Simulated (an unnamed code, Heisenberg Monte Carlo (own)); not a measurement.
# Cr2CdSe4: checking a spin model with pencil and paper

Task: from a short table of exchange couplings for Cr2CdSe4, derive the molecular field and what follows from it.

Main program and level: unnamed code; PBEsol with U = 3.5 eV on Cr d; plane-wave spin-polarised DFT, collinear, default PAW files, exchange couplings from one run's states.

**Measured values to reproduce.**

For CdCr2Se4, spinel (bulk crystal), “Experimental band structure of the nearly half-metallic CuCr2Se4: An optical and magneto-optical study” (2009, arxiv:0907.5087) quotes earlier work: ordering temperature (ferromagnetic Curie temperature) 129 K [Literature value quoted in the introduction].

In doubt: couplings from runs with rigid moments are approximate, which bears on exchange couplings and what follows from them.

### 1. The structure

It takes space group Fd-3m (No. 227, cubic). Conventional cell: a = 10.740 Å, b = 10.740 Å, c = 10.740 Å, α = 90.00°, β = 90.00°, γ = 90.00°. Cr has 6 Se at 2.54 Å nearest. Nearest to Cd lie 4 Se at 2.59 Å. Nearest to Se lie 3 Cr at 2.54 Å and 1 Cd at 2.59 Å. Farther neighbours and most contacts between anions are not listed.

### 2. The couplings

The input, input.yaml:

```yaml
crystal:
  lattice:
    - [0.0, 5.37, 5.37]
    - [5.37, 0.0, 5.37]
    - [5.37, 5.37, 0.0]
  atoms:
    - { symbol: Cr, position: [0.625, 0.625, 0.625], spin: 3.2 }
    - { symbol: Cr, position: [0.125, 0.625, 0.625], spin: 3.2 }
    - { symbol: Cr, position: [0.625, 0.625, 0.125], spin: 3.2 }
    - { symbol: Cr, position: [0.625, 0.125, 0.625], spin: 3.2 }
    - { symbol: Cd, position: [0.0, 0.0, 0.0] }
    - { symbol: Cd, position: [0.25, 0.25, 0.25] }
    - { symbol: Se, position: [0.3894, 0.3894, 0.3894] }
    - { symbol: Se, position: [0.4182, 0.8606, 0.8606] }
    - { symbol: Se, position: [0.3894, 0.3894, 0.8318] }
    - { symbol: Se, position: [0.8606, 0.4182, 0.8606] }
    - { symbol: Se, position: [0.8318, 0.3894, 0.3894] }
    - { symbol: Se, position: [0.8606, 0.8606, 0.8606] }
    - { symbol: Se, position: [0.3894, 0.8318, 0.3894] }
    - { symbol: Se, position: [0.8606, 0.8606, 0.4182] }
magnetization:
  spin_polarized: true
kpoints:
  mp_grid: { grid: [6, 6, 6] }
  band_path:
    path:
      - [0.0, 0.0, 0.0]
      - [0.5, 0.0, 0.5]
      - [0.625, 0.25, 0.625]
      - [0.375, 0.375, 0.75]
      - [0.0, 0.0, 0.0]
      - [0.5, 0.5, 0.5]
      - [0.5, 0.25, 0.75]
    npoints: 11
hamiltonian:
  xc: pbesol
  hubbard:
    sites: [{ species: Cr, l: d, u_eff: 3.5, starting_ns: occupation_matrices }]
    projectors: ortho-atomic
scf:
  occupations: { method: fermi_dirac, width: 0.1 }
  lower_state_search: "off"
output:
  write_bands: true
  eigenstates:
    nscf_kmesh: { grid: [6, 6, 6] }
    top_band: c224
    exchange_couplings: { magnetic: [{ species: Cr }] }
checkpoint:
  read: ground.run
```

Started as:

```
> dft run input.yaml --threads 4 --pin off --max-ram 15360MiB --backend cpu --events-out ev --progress --plain --runs-dir out
```

Numbers of over 12 decimals in the logs are rounded to 6 here.

Output:

```text
[...]
k-point 1 ↑: bands = [... 108 lower, 7.3956, 7.4354, 7.4529, 7.4529, 7.9202, 7.9202, 7.9906, 8.9477, ... 27 higher]
  k-point 2 ↑: bands = [... 108 lower, 7.2909, 7.5827, 7.5827, 7.6058, 8.1291, 8.1309, 8.1968, 8.1968, ... 27 higher]
  k-point 15 ↓: bands = [... 108 lower, 12.3447, 12.3447, 12.5286, 12.5286, 12.7816, 12.7816, 12.8425, 12.8425, ... 27 higher]
Occupation matrices written to <dir>
[key lines of the parts left out:]
SCF converged after 13 iterations
Magnetization: 12.0092 μB (118.0046 up, 105.9954 down)
Free energy (F): -73157.763061 eV
Fermi energy:    9.638343 eV
```

Wall time 42 min (4 threads of Arm Neoverse V2, shared host); peak memory 7.3 GiB.

This run about the ferromagnetic state, at constrained moments, gave the couplings below. The convention is E = −Σ J_ij e_i·e_j over ordered pairs of unit vectors, so every pair counts twice and J > 0 favours parallel moments. The Cr atoms that carry the moments see the same couplings, so one of them stands for all; s is +1 for neighbours whose moment is parallel in this state and −1 for opposed ones.

```tsv
distance (Å)	neighbours z	s	J (meV)
3.80	6	+1	9.13
6.58	12	+1	0.113
7.59	6	+1	-0.667
7.59	6	+1	-0.567
```

Shells beyond 7.59 Å are left out: from this cut on the running sum stays, over the next shells, within 2.5 % of the sum out to 10.7 Å, so closeness to the program's value is partly built in; the exercise shows the formula.

### 3. The molecular field

In mean field each spin sees h = 2 J₀ m along its own direction, with J₀ = Σ z s J (the 2 comes from counting each pair twice). For classical unit spins m = coth x − 1/x with x = h/k_BT, which is x/3 for small x, so order sets in at k_BT = 2 J₀/3.

| distance (Å) | z × s × J | term (meV) | running J₀ (meV) | 2 J₀/3k_B (K) |
| --- | --- | --- | --- | --- |
| 3.80 | 6 × (+1) × (9.13) | 54.8 | 54.8 | 424 |
| 6.58 | 12 × (+1) × (0.113) | 1.36 | 56.1 | 434 |
| 7.59 | 6 × (+1) × (-0.667) | -4.00 | 52.1 | 403 |
| 7.59 | 6 × (+1) × (-0.567) | -3.40 | 48.7 | 377 |

With k_B = 0.08617 meV/K: T = 2 × 48.73 / (3 × 0.08617) = 377 K. The program, summing all shells, gives 375 K.

### 4. A check against total energies

The energy of a collinear order is −Σ z s J a spin, with the signs s of that order. Summed by program over every pair out to 10.7 Å, against the free energies of self-consistent runs at a smearing of 0.1 eV (meV a magnetic atom, above «ferro ++++»; q in fractions of the reciprocal vectors of the smallest cell):

| typed order | from the couplings | self-consistent | largest moment (μB) |
| --- | --- | --- | --- |
| ferri +++− | 55.6 | 54.5 | 3.12 |
| antiferro ++−− | 74.1 | 72.5 | 3.09 |

### 5. Summary of results

| Item | Value |
| --- | --- |
| J₀ from the table | 48.7 meV |
| mean-field temperature by hand | 377 K |
| mean-field temperature of the program | 375 K |

**Reading.** The table gives J₀ = 48.7 meV and a mean-field temperature of 377 K, 0.47 % from the program's value. Summed by distance, the neighbours at 3.80 Å support the order most, with 54.8 meV. The negative terms, 2 of 4, work against the order and lower J₀ by 7.40 meV together. The couplings miss the energies of the other orders by up to 2 %; leaving out the last 1 Å of pairs moves the sums by up to 0.196 meV. Fluctuations lower the estimate: 172 K by Tyablikov, 194 K by Monte Carlo (own code), smoothed heat-capacity peak and 211 K by its susceptibility peak, against 375 K in mean field. Possible causes of the miss against experiment: the U used is a customary value (see the range over U).

Caveats: The temperatures are classical; the common factor (S+1)/S = 1.7 would raise each of them and widen every miss. On simple test lattices, Monte Carlo cells of this size put the heat-capacity peak about 5 % under the transition. In sibling runs with other settings (the kind of rotation, the Hubbard U, the functional and Hund's J; 7 of 7 at rigid moments) the mean-field temperature, where this order stays the lowest by its couplings, runs from 226 to 293 K; it is not, or not firmly, in 1 (U = 4.9 eV on Cr d). This exercise is set only for crystals whose listed pairs give the program's mean-field value within 4 %, so that agreement is no test of the method. Temperatures are for classical spins of fixed length. The cell is a database entry; whether it is the phase that this substance takes at low temperature was not checked, so the results belong to this structure alone. The program's own search for lower states was off in the run that this rests on.

Calculation against experiment:

| quantity | measured | mean field, by hand | Tyablikov | Monte Carlo (own code), smoothed heat-capacity peak | its susceptibility peak |
| --- | --- | --- | --- | --- | --- |
| ordering temperature (K) | 129 | 377 (+192.3 %) | 172 (+33.2 %) | 194 (+50.8 %) | 211 (+63.6 %) |

Measured values from arxiv:0907.5087 (2009).

Verdict: For the ordering temperature, of the levels listed nearest comes Tyablikov (+33.2 %) and farthest mean field, by hand (+192.3 %). No cell relaxation is part of this session.

[Logs and program files are shortened in this print: banners, set-up blocks, solver, clock and traceback lines can be left out without a mark of their own.]

[Logs are printed without paths, hosts, clocks, repeated set-up lines and the standing remarks that a program may print on its own settings, such as how far it seeks lower states.]

[Hosts, paths, dates, database ids (printed as entryN), source tags and the programs' standing remarks are cut or masked in the printed files.]

[Where a cell is said to come from a database of computed structures, the database is the Materials Project.]
